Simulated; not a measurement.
# The AlN/GaN superlattice along [001]: levels across the interface, part 2 of 3

Wanted: how the levels line up in the AlN/GaN superlattice along [001].

DFT, LDA, plane-wave PAW, default files, scalar-relativistic.

So far: Set-up; Relaxing the atoms.

### 3. Layer-resolved bands, DOS and potential

The main run: states along the in-plane path, weighed by the side they lie on, with the projected DOS and the planar potential.

Input file input.yaml:

```yaml
crystal:
  lattice:
    - [3.1623566695, 0.0, 0.0]
    - [0.0, 3.1623566695, 0.0]
    - [0.0, 0.0, 17.2411256947]
  atoms:
    - { symbol: Al, position: [0.0, 0.0, -0.0027567854] }
    - { symbol: "N", position: [0.5, 0.0, 0.0577977682] }
    - { symbol: Al, position: [0.5, 0.5, 0.1185020453] }
    - { symbol: "N", position: [0.0, 0.5, 0.1792077713] }
    - { symbol: Al, position: [0.0, 0.0, 0.2399128523] }
    - { symbol: "N", position: [0.5, 0.0, 0.3006158264] }
    - { symbol: Al, position: [0.5, 0.5, 0.3611683298] }
    - { symbol: "N", position: [0.0, 0.5, 0.4211740172] }
    - { symbol: Ga, position: [0.0, 0.0, 0.4860723539] }
    - { symbol: "N", position: [0.5, 0.0, 0.5505644944] }
    - { symbol: Ga, position: [0.5, 0.5, 0.6148748548] }
    - { symbol: "N", position: [0.0, 0.5, 0.6792028659] }
    - { symbol: Ga, position: [0.0, 0.0, 0.7435312724] }
    - { symbol: "N", position: [0.5, 0.0, 0.8078425321] }
    - { symbol: Ga, position: [0.5, 0.5, 0.8723360167] }
    - { symbol: "N", position: [0.0, 0.5, 0.9372363503] }
kpoints:
  mp_grid: { grid: [8, 8, 2] }
scf:
  occupations: { method: fermi_dirac, width: 0.02 }
  n_extra_bands: 16
hamiltonian:
  xc: lda
  pseudopotentials: { kind: paw }
output:
  forces: true
  stress: true
  write_potential: true
  volumetric_format: []
  dos:
    projected: true
    de: 0.05
    e_range: [-30, 12]
    nscf_kmesh: { grid: [12, 12, 4] }
    method: { smearing: { sigma: 0.1, scheme: gaussian } }
  eigenstates:
    kpoints:
      - [0.5, 0.5, 0.0]
      - [0.46428571, 0.46428571, 0.0]
      - [0.42857143, 0.42857143, 0.0]
      - [0.39285714, 0.39285714, 0.0]
      - [0.35714286, 0.35714286, 0.0]
      - [0.32142857, 0.32142857, 0.0]
      # [... 26 more points ...]
      - [0.5, 0.4, 0.0]
      - [0.5, 0.45, 0.0]
    e_range: [-8.0, 6.0]
    unfold:
      supercell_matrix: [[1, 0, 0], [0, 1, 0], [0, 0, 1]]
      layers: { axis: 3, edges: [0.12128, 0.30171, 0.61713, 0.80171] }
```

Command:

```
$ dft run input.yaml --threads 3 --pin off --max-ram 8192MiB --backend cpu --events-out ev --progress --plain --runs-dir out
```

Numbers of over 12 decimals in the logs are rounded to 6 here.

Log:

```text
Warning: the atoms were moved onto the symmetric positions of the space group found under crystal.symmetry.tolerance 1.0e-5 (fractional; no operation is sought that the atoms, as they stand in a round, miss by more than twice it, and no atom is moved by as much as it), and the run uses the moved positions. Before a round's move an operation carried an atom to 9.00e-5 Å from where it should land, the largest such dist [...]
[...]
Crystal: 16 atoms, lattice volume = 172.420 Å³
Basis set: ecut = 420 eV, 3425 PW (Γ)
Bands: 68, of which v1, the nominal top of the filled ones, is band 52 counted from 1 (51 counted from 0)
Symmetry: 8 space group operations
[...]
k-points: 30 of 128
[...]
SCF iter   1: F=—  HF=-19887.544377 eV  |F-HF|=—  |Δ(HF+E_count)|=         —  Δρ=1.11e-2  dr2=2.47e-1  ethr=1.77e-3  ⟨swp⟩=6.6  Hψ=8485  notcnv=0  defer=82
[...]
SCF iter   9: F=-19887.471627 eV  HF=-19887.471627 eV  |F-HF|=6.19e-9  |Δ(HF+E_count)|=   5.08e-8  Δρ=1.81e-6  dr2=5.19e-9  ethr=4.36e-11  ⟨swp⟩=7.3  Hψ=11456  notcnv=0
SCF 1 converged in 9 iterations: F = -19887.471627 eV  dr2 = 5.19e-9
[...]
NSCF: frozen V_eff on 84 k-points
[...]
SCF converged after 9 iterations
Free energy (F): -19887.471627 eV
[...]
Internal energy: -19887.471627 eV  (E = F + TS)
E sigma→0 (E₀):  -19887.471627 eV
Fermi energy:    9.739966 eV
[...]
--- Forces (eV/Å), atoms counted from 1 ---
  atom   1  Al    -0.00000000     0.00000000     0.00017602
  atom   2  N     -0.00000000     0.00000000    -0.00081913
  atom   3  Al     0.00000000     0.00000000     0.00026517
  atom   4  N      0.00000000     0.00000000     0.00000000
  atom   5  Al     0.00000000     0.00000000    -0.00026517
  atom   6  N     -0.00000000     0.00000000     0.00081913
  atom   7  Al     0.00000000     0.00000000    -0.00017602
  atom   8  N     -0.00000000     0.00000000    -0.00061118
  atom   9  Ga     0.00000000     0.00000000     0.00102478
  atom  10  N     -0.00000000     0.00000000    -0.00106815
  atom  11  Ga     0.00000000     0.00000000    -0.00007498
  atom  12  N      0.00000000     0.00000000     0.00000000
  atom  13  Ga     0.00000000     0.00000000     0.00007498
  atom  14  N     -0.00000000     0.00000000     0.00106815
  atom  15  Ga    -0.00000000     0.00000000    -0.00102478
  atom  16  N     -0.00000000     0.00000000     0.00061118
  max |Σ_I F_I| component: 1.08e-25 eV/Å
--- Stress (GPa, compression-positive) ---
       -4.033624       0.000000       0.000000
        0.000000      -4.033624       0.000000
        0.000000       0.000000      -0.005726
  P = ⅓ Tr σ = -2.6910 GPa (-26.910 kbar)
--- Band table (eV; the first three rows and the last of 30) ---
  k-point 0: bands = [... 48 lower, 7.8285, 8.3772, 8.3998, 8.3998, 11.0504, 11.3459, 12.2573, 12.3292, ... 12 higher]
  k-point 1: bands = [... 48 lower, 7.9195, 8.1474, 8.3875, 8.3875, 11.2487, 11.3881, 11.9129, 12.0208, ... 12 higher]
  k-point 2: bands = [... 48 lower, 7.8990, 8.0883, 8.2444, 8.3626, 11.7342, 11.8961, 12.7190, 12.8398, ... 12 higher]
  k-point 29: bands = [... 48 lower, 5.9593, 6.0066, 6.0066, 6.0478, 11.6878, 11.8016, 12.1052, 12.1781, ... 12 higher]
```

Elapsed: 76 s, on 3 threads of Intel Xeon at 2.80GHz (Skylake/Cascade Lake), shared host; peak memory 0.88 GiB; 2.5 min of CPU time.

Numbers from this step:

```
symmetry operations                            : 8
gap on the k-mesh                              : 2.651 eV
zero of energy                                 : valence-band maximum
share of occupied states in no projected shell : 0.0031 of the occupied states in the window
```

A(k,E), total over k along the path and E. Zero: valence-band maximum.

Ten even steps from '0' (0.1 eV⁻¹) to '9' (9.5 eV⁻¹), each cell a mean:
```
11122112221000100000134322431122111
11100243332210001122433222355100111
00014422223122222123332222103431000
33442111122421112333210000000224433
21111000002133333221000000000021112
11210000000211111200000000000001211
11000000000012221000000000000000011
00000000000000000000000000000000000
00000000000000000000000000000000000
00000000000000000000000000000000000
00000000000000100000000000000000000
00000000122344444432211110000000000
00000013555455555455676665321000000
00001465434545655656668989976310000
22358755434465555444444455785675322
67984321345666666643222211248668986
98543334456433333242210122223753589
54433355642221112212121100000136545
22344555223111111222311100000011222
33346543322222122223231122222333333
33443332221111111122323211223454433
44322110000000000001232344333333444
```
Columns: k along the path (Å⁻¹) from 0 to 3.39; rows upwards: E (eV) from -6.36 to 6.79.

A(k,E), AlN middle over k along the path and E. Zero: valence-band maximum.

Ten even steps from '0' (0.02 eV⁻¹) to '9' (2.04 eV⁻¹), each cell a mean:
```
00111001121000000001244322430011100
11000133322210001233422000033100011
00013332222123332122210000003321000
23332210021221112212100000000323332
11122000002112221120000000000022111
11210000000111111100000000000001211
21000000000012221000000000000000012
00000000000000000000000000000000000
00000000000000000000000000000000000
00000000000000000000000000000000000
00000000000000000000000000000000000
00000000011111111111000000000000000
00000012444345554444454333210000000
00011454334656665656668999755410000
23468644434455555444454456874576432
78863321244666666643322111148556887
75333223345433332242200011112553357
33322344542221112212111000000124433
22233455333211111232311100000001222
34467754432221122234231222233345443
44432111000000000001324322345555444
11000000000000000000022344321100011
```
Columns: k along the path (Å⁻¹) from 0 to 3.39; rows upwards: E (eV) from -6.36 to 6.79.

A(k,E), GaN middle over k along the path and E. Zero: valence-band maximum.

Values in eV⁻¹, 12 rows by 16 columns, each cell a mean:
```
0.43 0.38 0.41 0.52 0.40 0.14 0.19 0.13 0.15 0.34 0.40 0.45 0.75 0.39 0.38 0.43
0.29 0.50 0.47 0.33 0.48 0.40 0.23 0.29 0.53 0.65 0.59 0.49 0.27 0.56 0.50 0.29
0.41 0.26 0.13 0.07 0.27 0.51 0.63 0.58 0.43 0.16 0.06 0.04 0.03 0.09 0.27 0.41
0.18 0.08 0.02 0.02 0.04 0.22 0.33 0.29 0.08 0.03 0.02 0.02 0.02 0.02 0.08 0.18
0.03 0.02 0.02 0.02 0.03 0.05 0.09 0.06 0.04 0.03 0.03 0.03 0.02 0.02 0.02 0.03
0.02 0.02 0.03 0.04 0.08 0.14 0.21 0.17 0.12 0.08 0.06 0.06 0.04 0.03 0.02 0.02
0.03 0.04 0.09 0.39 0.76 0.93 1.00 0.98 0.91 0.86 0.80 0.68 0.20 0.07 0.04 0.03
0.11 0.27 0.83 0.83 0.59 0.72 0.87 0.78 0.75 0.90 0.96 1.15 1.28 0.74 0.24 0.11
1.15 1.28 0.67 0.52 0.82 0.96 0.82 0.85 0.71 0.42 0.39 0.38 0.74 1.08 1.19 1.12
1.08 0.68 0.69 0.91 0.69 0.39 0.30 0.37 0.42 0.34 0.24 0.16 0.17 0.50 0.90 1.12
0.24 0.40 0.67 0.45 0.37 0.24 0.21 0.23 0.35 0.39 0.27 0.23 0.23 0.22 0.22 0.23
0.97 0.93 0.68 0.53 0.37 0.29 0.27 0.29 0.42 0.56 0.39 0.44 0.52 0.85 1.02 0.98
```
Columns: k along the path (Å⁻¹) from 0 to 3.39; rows upwards: E (eV) from -6.36 to 6.79.

Peaks of A(k,E) at the labelled points: for each region the eleven nearest the zero at most, each over 6 % of that point's highest, less those above the energy where the solved bands run out; weight and spread sum the levels within three half widths or 0.3 eV, so near peaks share levels. Peaks of the spectral function, the first 40 of 77 rows:

| point | weight on | E (eV) | A (1/eV) | weight near the peak | rms spread of levels (eV) |
| --- | --- | --- | --- | --- | --- |
| M | total | -5.96 | 5.271 | 6 | 0.305 |
| M | total | -5.42 | 4.33 | 4 | 0.247 |
| M | total | -4.76 | 4.044 | 2 | 0 |
| M | total | -3.8 | 5.17 | 4 | 0.167 |
| M | total | -3.48 | 6.028 | 12 | 0.339 |
| M | total | -3 | 13.3 | 10 | 0.212 |
| M | total | -2.32 | 7.532 | 5 | 0.236 |
| M | total | 3.12 | 3.303 | 2 | 0.028 |
| M | total | 4.52 | 6.182 | 4 | 0.048 |
| M | total | 6.22 | 3.425 | 2 | 0.016 |
| M | AlN middle | -5.42 | 1.561 | 0.931 | 0.073 |
| M | AlN middle | -4.78 | 0.989 | 0.495 | 0 |
| M | AlN middle | -3.84 | 0.934 | 0.576 | 0.149 |
| M | AlN middle | -2.98 | 2.068 | 1.367 | 0.173 |
| M | AlN middle | -2.32 | 2.131 | 1.528 | 0.233 |
| M | AlN middle | 3.12 | 0.861 | 0.531 | 0.027 |
| M | AlN middle | 4.52 | 1.099 | 0.701 | 0.042 |
| M | AlN middle | 6.2 | 0.444 | 0.264 | 0.016 |
| M | GaN middle | -5.92 | 1.814 | 1.356 | 0.133 |
| M | GaN middle | -4.76 | 0.233 | 0.056 | 0 |
| M | GaN middle | -3.48 | 1.518 | 2.53 | 0.302 |
| M | GaN middle | -3.02 | 2.716 | 2.249 | 0.223 |
| M | GaN middle | -2.34 | 0.735 | 0.375 | 0.222 |
| M | GaN middle | 3.12 | 0.375 | 0.218 | 0.026 |
| M | GaN middle | 4.54 | 1.162 | 0.744 | 0.043 |
| M | GaN middle | 6.22 | 0.813 | 0.475 | 0.016 |
| Γ | total | -5.74 | 1.814 | 1 | 0 |
| Γ | total | -4.7 | 2.648 | 2 | 0.116 |
| Γ | total | -3.24 | 4.121 | 4 | 0.277 |
| Γ | total | -2.38 | 8.085 | 6 | 0.151 |
| Γ | total | -1.54 | 9.142 | 6 | 0.086 |
| Γ | total | -0.78 | 5.662 | 4 | 0.129 |
| Γ | total | -0.02 | 5.583 | 5 | 0.276 |
| Γ | total | 2.7 | 2.389 | 2 | 0.148 |
| Γ | total | 2.92 | 2.442 | 2 | 0.148 |
| Γ | total | 3.94 | 4.339 | 4 | 0.202 |
| Γ | total | 5.32 | 3.447 | 2 | 0 |
| Γ | AlN middle | -4.62 | 0.796 | 0.51 | 0.079 |
| Γ | AlN middle | -3.22 | 0.825 | 0.761 | 0.275 |
| Γ | AlN middle | -2.4 | 1.752 | 1.254 | 0.142 |

The DOS has structure finer than the step of the table below, so its rows give means over 1 eV, whole bins alone (the curve runs from -17.4 to 8.07 eV). Peaks (eV: height): total -14.8: 19.1, -13.1: 82.8, -1.5: 13.0; N 2p -5.8: 4.82, -5.0: 5.54, -2.2: 9.98, -1.5: 10.8; Ga 3d -13.1: 77.4; N 2s -14.8: 7.09, -12.8: 3.75, -11.2: 2.13, 5.6: 1.34; Ga 4p -14.8: 2.28, 5.6: 1.45, 6.3: 1.52, 7.9: 1.40.

Table of DOS by E, zero at the valence-band maximum; means over each step; 7 of 8 lines; values in states/eV/cell:

| E (eV) | total | N 2p | Ga 3d | N 2s | Ga 4p | Al 3p | Ga 4s |
| --- | --- | --- | --- | --- | --- | --- | --- |
| -16 | 0.222 | 6.6e-4 | 0.00870 | 0.0997 | 0.0267 | 0.00625 | 0.0703 |
| -15 | 7.64 | 0.0172 | 2.80 | 2.94 | 0.952 | 0.239 | 0.455 |
| -14 | 4.35 | 0.0441 | 1.58 | 1.66 | 0.146 | 0.613 | 0.0656 |
| -13 | 36.1 | 0.515 | 31.2 | 2.75 | 0.177 | 1.09 | 0.126 |
| -12 | 5.01 | 0.0973 | 2.49 | 1.43 | 0.508 | 0.225 | 0.203 |
| -11 | 2.64 | 0.0255 | 1.23 | 0.901 | 0.393 | 0.0243 | 0.0598 |
| -10 | 0 | 0 | 0 | 0 | 0 | 0 | 0 |
| -9 | 0 | 0 | 0 | 0 | 0 | 0 | 0 |
| -8 | 0 | 0 | 0 | 0 | 0 | 0 | 0 |
| -7 | 0.647 | 0.337 | 0.00295 | 0.0103 | 0.108 | 0.0297 | 0.142 |
| -6 | 5.49 | 3.03 | 0.0634 | 0.185 | 0.423 | 0.344 | 1.24 |
| -5 | 6.35 | 3.89 | 0.0690 | 0.394 | 0.295 | 0.589 | 0.357 |
| -4 | 4.97 | 3.22 | 0.0657 | 0.297 | 0.519 | 0.444 | 0.203 |
| -3 | 7.56 | 5.39 | 0.0782 | 0.211 | 0.798 | 0.616 | 0.205 |
| -2 | 11.4 | 9.02 | 0.115 | 0.134 | 0.908 | 0.886 | 0.141 |
| -1 | 9.98 | 8.63 | 0.139 | 0.0512 | 0.588 | 0.375 | 0.0538 |
| 0 | 1.58 | 1.42 | 0.0429 | 0.00551 | 0.0622 | 0.0139 | 0.00363 |
| 1 | 0 | 0 | 0 | 0 | 0 | 0 | 0 |
| 2 | 2.8e-4 | 1.6e-5 | 0 | 1.2e-4 | 8.9e-6 | 8.3e-6 | 8.8e-5 |
| 3 | 0.353 | 0.0306 | 7.6e-4 | 0.0920 | 0.0439 | 0.113 | 0.0336 |
| 4 | 1.62 | 0.216 | 0.00429 | 0.362 | 0.330 | 0.422 | 0.0902 |
| 5 | 4.63 | 0.836 | 0.00981 | 0.929 | 1.01 | 0.982 | 0.344 |
| 6 | 6.42 | 1.31 | 0.0152 | 1.03 | 1.33 | 1.44 | 0.501 |
| 7 | 3.89 | 0.861 | 0.0108 | 0.384 | 0.765 | 0.699 | 0.486 |

This run's widths, added to any smearing of the DOS itself: Gaussian 0.3 eV, Lorentzian 0.1 eV plus 0.03 an eV of depth. The intensity by binding energy, zero at the valence-band maximum; values in % of the maximum within 13 eV:

| binding energy (eV) | 21.2 eV | 40.8 eV | 1486.7 eV | 2150 eV | 5950 eV |
| --- | --- | --- | --- | --- | --- |
| -1 | 1.15 | 1.22 | 0.101 | 0.111 | 0.190 |
| 0 | 14.9 | 15.0 | 0.422 | 0.450 | 0.682 |
| 1 | 92.2 | 92.1 | 1.92 | 2.17 | 4.08 |
| 2 | 91.3 | 91.6 | 2.40 | 2.94 | 7.00 |
| 3 | 56.1 | 56.9 | 2.27 | 2.99 | 8.40 |
| 4 | 34.6 | 35.9 | 2.01 | 2.67 | 7.76 |
| 5 | 43.5 | 46.0 | 3.08 | 4.29 | 13.8 |
| 6 | 31.7 | 33.2 | 3.46 | 5.37 | 23.3 |
| 7 | 4.67 | 5.11 | 0.806 | 1.08 | 3.53 |
| 8 | 0.890 | 1.42 | 0.608 | 0.659 | 1.08 |
| 9 | 0.468 | 1.29 | 0.899 | 0.941 | 1.25 |
| 10 | 0.312 | 1.94 | 1.73 | 1.80 | 2.27 |
| 11 | 0.456 | 9.27 | 8.54 | 9.12 | 12.5 |
| 12 | - | 18.9 | 18.6 | 19.5 | 25.4 |
| 13 | - | 87.9 | 108 | 107 | 107 |
| 14 | - | 22.3 | 22.6 | 23.4 | 28.5 |
| 15 | - | 20.0 | 17.3 | 19.3 | 32.1 |
| 16 | - | 3.27 | 2.97 | 3.28 | 5.49 |
| 17 | - | 1.23 | 1.18 | 1.25 | 1.74 |

Maxima picked by a test of local sharpness, so broad peaks and shoulders can be missing; peaks within 0.45 eV of a curve's cut are left out. Valence peaks, by row:

| photon energy (eV) | binding energy (eV) | height (% of the maximum within 13 eV) | main shell | its share (%) |
| --- | --- | --- | --- | --- |
| 21.2 | 5.752 | 37.3 | N 2p | 97.92 |
| 21.2 | 5.052 | 44.19 | N 2p | 97.79 |
| 21.2 | 1.452 | 100 | N 2p | 98.88 |
| 40.8 | 14.7 | 24.09 | N 2s | 48.52 |
| 40.8 | 13.15 | 98.82 | Ga 3d | 84.28 |
| 40.8 | 5.752 | 39.27 | N 2p | 92.48 |
| 40.8 | 5.052 | 46.72 | N 2p | 91.97 |
| 40.8 | 1.452 | 100 | N 2p | 98.29 |
| 1487 | 14.7 | 21.28 | Ga 3d | 72.81 |
| 1487 | 13.15 | 122.2 | Ga 3d | 96.42 |
| 2150 | 14.7 | 23.26 | Ga 3d | 65.47 |
| 2150 | 13.15 | 121.7 | Ga 3d | 95.13 |
| 2150 | 5.802 | 6.033 | Ga 4s | 65.06 |
| 5950 | 14.8 | 36.13 | N 2s | 40.07 |
| 5950 | 13.15 | 118.7 | Ga 3d | 87.21 |
| 5950 | 5.852 | 25.94 | Ga 4s | 84.09 |
| 5950 | 3.602 | 8.526 | Ga 4s | 44.28 |
| 5950 | 2.902 | 8.492 | Ga 4s | 41.77 |

The planar mean, electrostatic potential oscillates, so the rows of the table below give means over windows of 0.5 Å about each position, cut where the curve ends. Its maxima inside the range that stand out by 2 % of the span (Å: eV): 2.01: -2.28, 4.17: -2.28, 6.18: -2.28, 7.90: -3.63, 8.76: -3.62, 10.20: -3.61, 11.06: -3.63, 12.36: -3.63, 13.22: -3.61, 14.65: -3.61, 15.52: -3.63. Its minima: 1.01: -6.01, 3.16: -5.95, 5.17: -6.01, 7.18: -5.72, 8.33: -4.08, 9.48: -5.32, 10.63: -4.07, 11.78: -5.27, 12.79: -4.07, 13.94: -5.32, 15.09: -4.08, 16.24: -5.72.

From the valence-band maximum. Planar mean, electrostatic potential against z; means over each step:

| z (Å) | planar mean, electrostatic potential (eV) |
| --- | --- |
| 0.0 | -2.43 |
| 0.5 | -4.02 |
| 1.0 | -5.76 |
| 1.5 | -3.98 |
| 2.0 | -2.38 |
| 2.5 | -3.51 |
| 3.0 | -5.69 |
| 3.5 | -4.49 |
| 4.0 | -2.46 |
| 4.5 | -3.08 |
| 5.0 | -5.50 |
| 5.5 | -4.99 |
| 6.0 | -2.62 |
| 6.5 | -2.76 |
| 7.0 | -5.10 |
| 7.5 | -4.94 |
| 8.0 | -3.81 |
| 8.5 | -3.95 |
| 9.0 | -4.08 |
| 9.5 | -5.08 |
| 10.0 | -4.06 |
| 10.5 | -3.94 |
| 11.0 | -3.81 |
| 11.5 | -4.84 |
| 12.0 | -4.64 |
| 12.5 | -3.81 |
| 13.0 | -3.89 |
| 13.5 | -4.26 |
| 14.0 | -5.05 |
| 14.5 | -3.93 |
| 15.0 | -3.98 |
| 15.5 | -3.85 |
| 16.0 | -5.16 |
| 16.5 | -4.75 |
| 17.0 | -2.71 |

The intensity has structure finer than the step of the table below, so its rows give means over 1 eV, whole bins alone (the curve runs from -17.4 to 1.47 eV). Peaks (eV: height): Al K-beta -13.0: 98.1, -5.1: 69.4, -2.1: 100.0; Al K-beta, E along x -13.0: 102, -5.1: 64.2, -2.1: 101; Al K-beta, E along y -13.0: 102, -5.1: 64.2, -2.1: 101; Al K-beta, E along z -13.0: 89.3, -5.1: 79.7, -2.1: 97.1; Al L2,3 -13.3: 31.1, -5.0: 99.7.

Shapes are the site's partial DOS without matrix elements, which overweights lines from ligand s bands. Table of intensity by emission energy less the core level's binding energy, zero at the valence-band maximum; means over each step; 7 of 14 lines; values in % of the unpolarised maximum:

| emission energy less the core level's binding energy (eV) | Al K-beta | Al K-beta, E along x | Al K-beta, E along y | Al K-beta, E along z | Al L2,3 | N K | N K, E along x |
| --- | --- | --- | --- | --- | --- | --- | --- |
| -16 | 9.35 | 9.44 | 9.44 | 9.16 | 3.98 | 0.172 | 0.170 |
| -15 | 33.7 | 35.1 | 35.1 | 30.8 | 21.8 | 0.419 | 0.395 |
| -14 | 67.5 | 69.6 | 69.6 | 63.2 | 26.7 | 1.51 | 1.48 |
| -13 | 90.1 | 93.7 | 93.7 | 82.9 | 23.9 | 3.64 | 3.79 |
| -12 | 41.3 | 42.3 | 42.3 | 39.3 | 7.00 | 1.31 | 1.28 |
| -11 | 12.8 | 13.4 | 13.4 | 11.5 | 2.22 | 0.625 | 0.594 |
| -10 | 5.09 | 5.25 | 5.25 | 4.76 | 0.686 | 0.405 | 0.408 |
| -9 | 3.73 | 3.82 | 3.82 | 3.56 | 0.548 | 0.545 | 0.553 |
| -8 | 4.36 | 4.46 | 4.46 | 4.16 | 0.711 | 1.02 | 1.04 |
| -7 | 11.4 | 12.1 | 12.1 | 10.1 | 3.34 | 5.81 | 5.90 |
| -6 | 41.1 | 41.4 | 41.4 | 40.3 | 26.0 | 28.8 | 29.3 |
| -5 | 63.1 | 58.9 | 58.9 | 71.3 | 77.0 | 38.0 | 39.3 |
| -4 | 57.6 | 56.6 | 56.6 | 59.6 | 26.0 | 34.8 | 35.2 |
| -3 | 76.0 | 77.6 | 77.6 | 72.6 | 26.4 | 56.2 | 57.8 |
| -2 | 94.1 | 96.0 | 96.0 | 90.5 | 17.5 | 89.4 | 90.5 |
| -1 | 48.6 | 49.7 | 49.7 | 46.4 | 5.35 | 85.1 | 81.2 |
| 0 | 9.24 | 9.51 | 9.51 | 8.70 | 0.672 | 18.8 | 17.4 |

Window up to 8.1 eV. Shell moments, by row:

| element | shell | occupied states an atom | centre of occupied part (eV) | rms width of occupied part (eV) | centre up to the window's top (eV) | rms width up to the window's top (eV) |
| --- | --- | --- | --- | --- | --- | --- |
| Al | 3s | 0.5735 | -7.467 | 4.624 | -4.706 | 6.966 |
| Al | 3p | 1.374 | -7.345 | 5.096 | -1.677 | 7.627 |
| N | 2s | 1.383 | -12.36 | 3.268 | -8.525 | 7.934 |
| N | 2p | 4.454 | -2.935 | 2.216 | -1.86 | 3.667 |
| Ga | 4s | 0.8308 | -7.673 | 4.275 | -0.7562 | 7.972 |
| Ga | 4p | 1.476 | -6.958 | 5.222 | -1.449 | 7.622 |
| Ga | 3d | 9.976 | -13.02 | 1.43 | -13 | 1.587 |

Broadened DOS, unweighted empty DOS against E, zero at the valence-band maximum; read off at these points:

| E (eV) | broadened DOS, unweighted empty DOS (states/eV/cell) |
| --- | --- |
| -0.93 | 0 |
| -0.73 | 0 |
| -0.43 | 0 |
| -0.23 | 0 |
| -0.03 | 0 |
| 0.17 | 0 |
| 0.47 | 0 |
| 0.67 | 0 |
| 0.87 | 0 |
| 1.07 | 0 |
| 1.37 | 0 |
| 1.57 | 0 |
| 1.77 | 0 |
| 2.07 | 4.3e-4 |
| 2.27 | 0.00375 |
| 2.47 | 0.0190 |
| 2.67 | 0.0669 |
| 2.97 | 0.276 |
| 3.17 | 0.509 |
| 3.37 | 0.727 |
| 3.57 | 0.916 |
| 3.87 | 1.47 |
| 4.07 | 1.85 |
| 4.27 | 2.12 |
| 4.47 | 2.58 |
| 4.77 | 3.70 |
| 4.97 | 4.45 |
| 5.17 | 5.26 |
| 5.47 | 6.39 |
| 5.67 | 6.53 |
| 5.87 | 6.43 |
| 6.07 | 6.39 |
| 6.37 | 5.73 |
| 6.57 | 4.81 |
| 6.77 | 4.32 |
| 6.97 | 4.13 |
| 7.27 | 3.95 |
| 7.47 | 5.13 |

Recipe: projected DOS times atomic cross section and asymmetry factor (unpolarised light, 60° from the beam), occupied states only, Fermi edge at 77 K, a Lorentzian width of 0.1 eV growing by 0.03 eV per eV of binding energy, and a resolution of 0.3 eV. Curves are cut 10 eV under the photon energy, above any shell that the free atom's threshold puts out of reach, or at the lower edge of the window: 11.2 eV at 21.2 eV, 17.5 eV at 40.8 eV, 17.5 eV at 1486.7 eV, 17.5 eV at 2150 eV and 17.5 eV at 5950 eV. Matrix elements of the solid and inelastic losses aren't modelled, nor non-dipole terms, which matter above 3 keV.

Share of each shell in the spectrum's area (%), by photon energy:

| shell | 21.2 eV | 40.8 eV | 1486.7 eV | 2150 eV | 5950 eV |
| --- | --- | --- | --- | --- | --- |
| Al 3s | 0.2 | 0.5 | 1.2 | 1.7 | 4.1 |
| N 2s | 0.0 | 8.6 | 9.5 | 12.0 | 20.3 |
| N 2p | 98.3 | 68.6 | 1.3 | 1.2 | 0.7 |
| Ga 4s | 0.0 | 0.3 | 2.9 | 4.9 | 19.6 |
| Ga 4p | 1.3 | 0.3 | 1.8 | 2.6 | 5.0 |
| Ga 3d | 0.0 | 20.9 | 83.0 | 77.3 | 50.0 |

(Part 2 of 3 ends here.)

[Logs are printed without paths, hosts, clocks, repeated set-up lines and the standing remarks that a program may print on its own settings, such as how far it seeks lower states.]

[Hosts, paths, dates, database ids (printed as entryN), source tags and the programs' standing remarks are cut or masked in the printed files.]

[Maps of the electrostatic potential energy from the program leave out the sawtooth potential of an applied field or a dipole correction, so their vacuum need not be flat; work functions include it.]
